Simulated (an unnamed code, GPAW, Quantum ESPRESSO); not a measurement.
# Simulated XPS, UPS and emission spectra of BaS, part 3 of 7

What would valence photoemission of BaS look like, and what sets its shape?

From the literature, measured:
- Band energy, S L2,3 X-ray emission energy of the feature assigned to Ba 5p-derived bands, absolute emission energy (not referenced to the valence band maximum): 147.1 eV (soft X-ray emission spectroscopy; commercial 99.7% powder pressed on carbon tape, handled without air exposure; Additional feature in core-level emission, assigned to Ba 5p by aligning calculated and experimental energy scales; absolute energy includes S 2p core level, spin-orbit component not stated). “Satellite-Dominated Sulfur L2,3 X-ray Emission of Alkaline Earth Metal Sulfides”, 2023, pmc:9909793.

unnamed code, Quantum ESPRESSO 7.5 and GPAW 26.7.0; DFT, PBEsol, plane-wave PAW, default files, scalar-relativistic (the session's first sound run).

So far, gap on the path (eV): step 2 (self-consistent run, DOS and bands, PBEsol) 2.08; step 3 (with spin–orbit coupling, PBEsol spin-orbit) 2.04; step 4 (with LDA) 2.01.

**5. The same cell in Quantum ESPRESSO**

This step: DFT, PBEsol, plane waves, ultrasoft GBRV pseudopotentials, scalar-relativistic (Quantum ESPRESSO 7.5).

The main run's cell is run in Quantum ESPRESSO, with other potentials, to see which digits hang on the program.

Contents of scf.in:

```
&control
  calculation = 'scf'
  prefix = 'pes'
  outdir = './tmp'
  pseudo_dir = './pp'
  tprnfor = .true.
  tstress = .true.
/
&system
  ibrav = 0
  nat = 2
  ntyp = 2
  ecutwfc = 40.0
  ecutrho = 200.0
  occupations = 'smearing'
  nbnd = 16
  smearing = 'fd'
  degauss = 0.00147
/
&electrons
  conv_thr = 2e-09
  mixing_beta = 0.5
  electron_maxstep = 120
/
ATOMIC_SPECIES
Ba 137.3270 ba_pbesol_v1.uspp.F.UPF
S 32.0600 s_pbesol_v1.4.uspp.F.UPF
CELL_PARAMETERS angstrom
 0.000000000 3.193750000 3.193750000
 3.193750000 0.000000000 3.193750000
 3.193750000 3.193750000 0.000000000
ATOMIC_POSITIONS crystal
Ba 0.000000000 0.000000000 0.000000000
S 0.500000000 0.500000000 0.500000000
K_POINTS automatic
8 8 8 0 0 0
```

Command:

```console
> OMP_NUM_THREADS=1 mpirun -n 4 pw.x -nk 4 -in scf.in > scf.out
```

Output:

```text
Program PWSCF v.7.5 starts

     This program is part of the open-source Quantum ESPRESSO suite
     for quantum simulation of materials; please cite
         "P. Giannozzi et al., J. Phys.:Condens. Matter 21 395502 (2009);
         "P. Giannozzi et al., J. Phys.:Condens. Matter 29 465901 (2017);
         "P. Giannozzi et al., J. Chem. Phys. 152 154105 (2020);
          URL
     in publications or presentations arising from this work. More details at

     Parallel version (MPI & OpenMP), running on       4 processor cores
     Number of MPI processes:                 4
     Threads/MPI process:                     1

     MPI processes distributed on     1 nodes
     276351 MiB available memory on the printing compute node when the environment starts

     Current dimensions of program PWSCF are:
     Max number of different atomic species (ntypx) = 10
     Max number of k-points (npk) =  40000
     Max angular momentum in pseudopotentials (lmaxx) =  4
     Message from routine setup:
     using ibrav=0 with symmetry is DISCOURAGED, use correct ibrav instead

     K-points division:     npool     =       4
     Subspace diagonalization in iterative solution of the eigenvalue problem:
     a serial algorithm will be used

     G-vector sticks info
     --------------------
     sticks:   dense  smooth     PW     G-vecs:    dense   smooth      PW
     Sum        1003     805    253                20875    15065    2637

     Using Slab Decomposition

     bravais-lattice index     =            0
     lattice parameter (alat)  =       8.5352  a.u.
     unit-cell volume          =     439.6725 (a.u.)^3
     number of atoms/cell      =            2
     number of atomic types    =            2
     number of electrons       =        16.00
     number of Kohn-Sham states=           16
     kinetic-energy cutoff     =      40.0000  Ry
     charge density cutoff     =     200.0000  Ry
     scf convergence threshold =      2.0E-09
     mixing beta               =       0.5000
     number of iterations used =            8  plain     mixing
     Exchange-correlation= SLA  PW   PSX  PSC
                           (   1   4  10   8   0   0   0)

     celldm(1)=   8.535221  celldm(2)=   0.000000  celldm(3)=   0.000000
     celldm(4)=   0.000000  celldm(5)=   0.000000  celldm(6)=   0.000000

     crystal axes: (cart. coord. in units of alat)
               a(1) = (   0.000000   0.707107   0.707107 )
               a(2) = (   0.707107   0.000000   0.707107 )
               a(3) = (   0.707107   0.707107   0.000000 )

     reciprocal axes: (cart. coord. in units 2 pi/alat)
               b(1) = ( -0.707107  0.707107  0.707107 )
               b(2) = (  0.707107 -0.707107  0.707107 )
               b(3) = (  0.707107  0.707107 -0.707107 )

     PseudoPot. # 1 for Ba read from file:
     ./pp/ba_pbesol_v1.uspp.F.UPF
     Pseudo is Ultrasoft + core correction, Zval = 10.0
     Generated by new atomic code, or converted to UPF format
     Using radial grid of  907 points,  7 beta functions with:
                l(1) =   0
                l(2) =   0
                l(3) =   1
                l(4) =   1
                l(5) =   2
                l(6) =   2
                l(7) =   3
     Q(r) pseudized with  6 coefficients,  rinner =    1.700   1.700   1.700
                                                       1.700   1.700   1.700
                                                       1.700

     PseudoPot. # 2 for S  read from file:
     ./pp/s_pbesol_v1.4.uspp.F.UPF
     Pseudo is Ultrasoft + core correction, Zval =  6.0
     Generated by new atomic code, or converted to UPF format
     Using radial grid of  907 points,  6 beta functions with:
                l(1) =   0
                l(2) =   0
                l(3) =   1
                l(4) =   1
                l(5) =   2
                l(6) =   2
     Q(r) pseudized with  8 coefficients,  rinner =    1.300   1.300   1.300
                                                       1.300   1.300

     atomic species   valence    mass     pseudopotential
     Ba               10.00   137.32700     Ba( 1.00)
     S                 6.00    32.06000     S ( 1.00)

     48 Sym. Ops., with inversion, found

   Cartesian axes

     site n.     atom                  positions (alat units)
         1        Ba     tau(   1) = (   0.0000000   0.0000000   0.0000000  )
         2        S      tau(   2) = (   0.7071068   0.7071068   0.7071068  )

     number of k points=    29  Fermi-Dirac smearing, width (Ry)=  0.0015
                       cart. coord. in units 2pi/alat
        k(    1) = (   0.0000000   0.0000000   0.0000000), wk =   0.0039062
        k(    2) = (   0.0883883   0.0883883  -0.0883883), wk =   0.0312500
        k(    3) = (   0.1767767   0.1767767  -0.1767767), wk =   0.0312500
        k(    4) = (   0.2651650   0.2651650  -0.2651650), wk =   0.0312500
        k(    5) = (  -0.3535534  -0.3535534   0.3535534), wk =   0.0156250
        k(    6) = (   0.1767767   0.0000000   0.0000000), wk =   0.0234375
        k(    7) = (   0.2651650   0.0883883  -0.0883883), wk =   0.0937500
        k(    8) = (   0.3535534   0.1767767  -0.1767767), wk =   0.0937500
        k(    9) = (  -0.2651650  -0.4419417   0.4419417), wk =   0.0937500
        k(   10) = (  -0.1767767  -0.3535534   0.3535534), wk =   0.0937500
        k(   11) = (  -0.0883883  -0.2651650   0.2651650), wk =   0.0937500
        k(   12) = (   0.0000000  -0.1767767   0.1767767), wk =   0.0468750
        k(   13) = (   0.3535534   0.0000000   0.0000000), wk =   0.0234375
        k(   14) = (   0.4419417   0.0883883  -0.0883883), wk =   0.0937500
        k(   15) = (  -0.1767767  -0.5303301   0.5303301), wk =   0.0937500
        k(   16) = (  -0.0883883  -0.4419417   0.4419417), wk =   0.0937500
[...]
k(   22) = (   0.3535534   0.1767767   0.0000000), wk =   0.0937500
        k(   23) = (  -0.2651650  -0.4419417   0.6187184), wk =   0.1875000
        k(   24) = (  -0.1767767  -0.3535534   0.5303301), wk =   0.0937500
        k(   25) = (  -0.1767767  -0.5303301   0.7071068), wk =   0.0937500
        k(   26) = (  -0.0883883  -0.4419417   0.6187184), wk =   0.1875000
        k(   27) = (   0.0000000  -0.3535534   0.5303301), wk =   0.0937500
        k(   28) = (  -0.7071068   0.1767767  -0.0000000), wk =   0.0468750
        k(   29) = (  -0.7071068   0.3535534   0.0000000), wk =   0.0234375

     Dense  grid:    20875 G-vectors     FFT dimensions: (  40,  40,  40)

     Smooth grid:    15065 G-vectors     FFT dimensions: (  36,  36,  36)

[...]
ethr =  9.42E-05,  avg # of iterations =  6.4

     negative rho (up, down):  8.975E-02 0.000E+00

     total energy              =     -94.49526402 Ry
     estimated scf accuracy    <       0.00170796 Ry

     iteration #  4     ecut=    40.00 Ry     beta= 0.50
     Davidson diagonalization with overlap
     ethr =  1.07E-05,  avg # of iterations =  7.8

     negative rho (up, down):  8.971E-02 0.000E+00

     total energy              =     -94.49533455 Ry
     estimated scf accuracy    <       0.00004493 Ry

     iteration #  5     ecut=    40.00 Ry     beta= 0.50
     Davidson diagonalization with overlap
     c_bands:  1 eigenvalues not converged
     ethr =  2.81E-07,  avg # of iterations =  4.9

     negative rho (up, down):  8.961E-02 0.000E+00

     total energy              =     -94.49534632 Ry
     estimated scf accuracy    <       0.00000158 Ry

     iteration #  6     ecut=    40.00 Ry     beta= 0.50
     Davidson diagonalization with overlap
     c_bands:  1 eigenvalues not converged
     ethr =  9.85E-09,  avg # of iterations =  4.2

     negative rho (up, down):  8.961E-02 0.000E+00

     total energy              =     -94.49534696 Ry
     estimated scf accuracy    <       0.00000008 Ry

     iteration #  7     ecut=    40.00 Ry     beta= 0.50
     Davidson diagonalization with overlap
     ethr =  4.89E-10,  avg # of iterations =  2.7

     negative rho (up, down):  8.962E-02 0.000E+00

     total energy              =     -94.49534699 Ry
     estimated scf accuracy    <          2.1E-09 Ry

     iteration #  8     ecut=    40.00 Ry     beta= 0.50
     Davidson diagonalization with overlap
     ethr =  1.33E-11,  avg # of iterations =  3.5

     negative rho (up, down):  8.962E-02 0.000E+00

     End of self-consistent calculation

          k = 0.0000 0.0000 0.0000 (  1893 PWs)   bands (ev):

   -20.1732  -5.2156  -5.2156  -5.2156  -4.5389   5.7634   5.7634   5.7634
     9.2380   9.6280   9.6280   9.6280  10.5773  10.5773  13.0897  16.1029

          k = 0.0884 0.0884-0.0884 (  1880 PWs)   bands (ev):

   -20.1666  -5.5436  -5.2215  -5.2215  -4.1981   5.3524   5.5625   5.5625
     9.5743   9.8525   9.8525   9.8674  11.0092  11.0092  13.5655  15.8269

          k = 0.1768 0.1768-0.1768 (  1886 PWs)   bands (ev):

   -20.1504  -5.9847  -5.2356  -5.2356  -3.7241   4.6144   5.1611   5.1611
     9.7660  10.4828  10.4828  11.0587  12.0918  12.0919  14.5007  15.3620

          k = 0.2652 0.2652-0.2652 (  1880 PWs)   bands (ev):

   -20.1342  -6.2915  -5.2494  -5.2494  -3.3812   4.0407   4.8338   4.8338
    10.3378  11.4100  11.4100  11.8146  13.4016  13.4016  14.5422  14.5422

          k =-0.3536-0.3536 0.3536 (  1892 PWs)   bands (ev):

   -20.1274  -6.4000  -5.2551  -5.2551  -3.2565   3.8297   4.7130   4.7130
    11.1469  11.3069  12.1160  12.1160  13.5521  13.5521  14.7833  14.7833

          k = 0.1768 0.0000 0.0000 (  1884 PWs)   bands (ev):

   -20.1644  -5.5605  -5.2450  -5.2450  -4.1504   5.0493   5.6914   5.6914
     9.2130   9.7210  10.1492  10.1492  10.7089  11.6686  13.6835  15.8496

          k = 0.2652 0.0884-0.0884 (  1892 PWs)   bands (ev):

   -20.1515  -5.8630  -5.2715  -5.2580  -3.8478   4.5969   5.3903   5.4749
     9.1191  10.3919  10.7579  10.7969  11.2571  12.8395  14.4136  15.3794

          k = 0.3536 0.1768-0.1768 (  1887 PWs)   bands (ev):

   -20.1354  -6.1584  -5.2855  -5.2798  -3.5573   4.2563   4.9620   5.1140
     9.5184  11.4008  11.5444  11.6968  12.3665  13.6392  14.5210  15.0517

          k =-0.2652-0.4419 0.4419 (  1876 PWs)   bands (ev):

[...]
k =-0.1768-0.3536 0.3536 (  1881 PWs)   bands (ev):

[...]
k =-0.0884-0.2652 0.2652 (  1884 PWs)   bands (ev):

[...]
k = 0.0000-0.1768 0.1768 (  1895 PWs)   bands (ev):

[...]
k = 0.3536 0.0000 0.0000 (  1876 PWs)   bands (ev):

[...]
k = 0.4419 0.0884-0.0884 (  1888 PWs)   bands (ev):

[...]
k =-0.1768-0.5303 0.5303 (  1872 PWs)   bands (ev):

[...]
k =-0.0884-0.4419 0.4419 (  1869 PWs)   bands (ev):

[...]
k = 0.0000-0.3536 0.3536 (  1883 PWs)   bands (ev):

[...]
k = 0.5303-0.0000 0.0000 (  1872 PWs)   bands (ev):

[...]
k =-0.0884-0.6187 0.6187 (  1869 PWs)   bands (ev):

[...]
k = 0.0000-0.5303 0.5303 (  1878 PWs)   bands (ev):

[...]
k =-0.7071 0.0000 0.0000 (  1868 PWs)   bands (ev):

[...]
k = 0.3536 0.1768 0.0000 (  1889 PWs)   bands (ev):

[...]
k =-0.2652-0.4419 0.6187 (  1880 PWs)   bands (ev):

[...]
k =-0.1768-0.3536 0.5303 (  1868 PWs)   bands (ev):

[...]
k =-0.1768-0.5303 0.7071 (  1863 PWs)   bands (ev):

[...]
k =-0.0884-0.4419 0.6187 (  1867 PWs)   bands (ev):

   -20.1156  -5.9268  -5.5398  -5.4219  -3.8483   4.6895   5.1684   5.2668
     9.2851  10.9454  12.1987  12.8353  13.0231  14.2272  14.4155  14.9744

          k = 0.0000-0.3536 0.5303 (  1873 PWs)   bands (ev):

   -20.1176  -6.0223  -5.5326  -5.3659  -3.7135   4.4740   4.9956   5.2949
    10.0746  10.3342  11.9675  12.4378  13.4060  14.6849  14.9054  14.9552

          k =-0.7071 0.1768-0.0000 (  1872 PWs)   bands (ev):

   -20.1138  -5.6745  -5.6305  -5.4596  -4.1292   5.1197   5.2672   5.4790
     8.4656  11.7961  11.8707  12.6612  13.3577  13.3886  14.3624  14.9796

          k =-0.7071 0.3536 0.0000 (  1888 PWs)   bands (ev):

   -20.1135  -5.7820  -5.5688  -5.5688  -3.8730   4.6667   5.3024   5.3024
     9.9544   9.9544  12.0637  12.5951  13.3709  14.7357  14.7357  15.0935

     the Fermi energy is     7.1339 ev

!    total energy              =     -94.49534699 Ry
     estimated scf accuracy    <          5.2E-11 Ry
     smearing contrib. (-TS)   =      -0.00000000 Ry
     internal energy E=F+TS    =     -94.49534699 Ry

     The total energy is F=E-TS. E is the sum of the following terms:
     one-electron contribution =      -5.12053289 Ry
     hartree contribution      =       9.14767253 Ry
     xc contribution           =     -36.03117821 Ry
     ewald contribution        =     -62.49130843 Ry

     convergence has been achieved in   8 iterations

     negative rho (up, down):  8.962E-02 0.000E+00

     Forces acting on atoms (cartesian axes, Ry/au):

     atom    1 type  1   force =     0.00000000   -0.00000000    0.00000000
     atom    2 type  2   force =     0.00000000    0.00000000   -0.00000000

     Total force =     0.000000     Total SCF correction =     0.000000

     Computing stress (Cartesian axis) and pressure

     negative rho (up, down):  8.962E-02 0.000E+00
          total   stress  (Ry/bohr**3)                   (kbar)     P=       -9.44
  -0.00006415  -0.00000000  -0.00000000           -9.44       -0.00       -0.00
  -0.00000000  -0.00006415  -0.00000000           -0.00       -9.44       -0.00
  -0.00000000  -0.00000000  -0.00006415           -0.00       -0.00       -9.44

     XML data file, charge density, pseudopotentials, collected wavefunctions

     Called by init_run:

     Called by electrons:

     Called by c_bands:

     Called by *egterg:

     Called by h_psi:

     General routines

     Parallel routines

=------------------------------------------------------------------------------=
   JOB DONE.
=------------------------------------------------------------------------------=
```

Numbers from this step:

```yaml
free_energy: -1285.6747 eV
fermi_energy: 7.134 eV
pressure: -0.944 GPa
gap_on_the_k_mesh: 2.062 eV
```

At this level the gap is 2.06 eV on the k-mesh of the self-consistent run, which can miss the band edges.

(Part 3 of 7 ends here.)

[Logs are printed without paths, hosts, clocks, repeated set-up lines and the standing remarks that a program may print on its own settings, such as how far it seeks lower states.]

[Hosts, paths, dates, database ids (printed as entryN), source tags and the programs' standing remarks are cut or masked in the printed files.]

[Maps of the electrostatic potential energy from the unnamed code leave out the sawtooth potential of an applied field or a dipole correction, so their vacuum need not be flat; work functions include it.]

[Peak lists hold at most the 14 tallest peaks of each spectrum; further lines can be left out.]
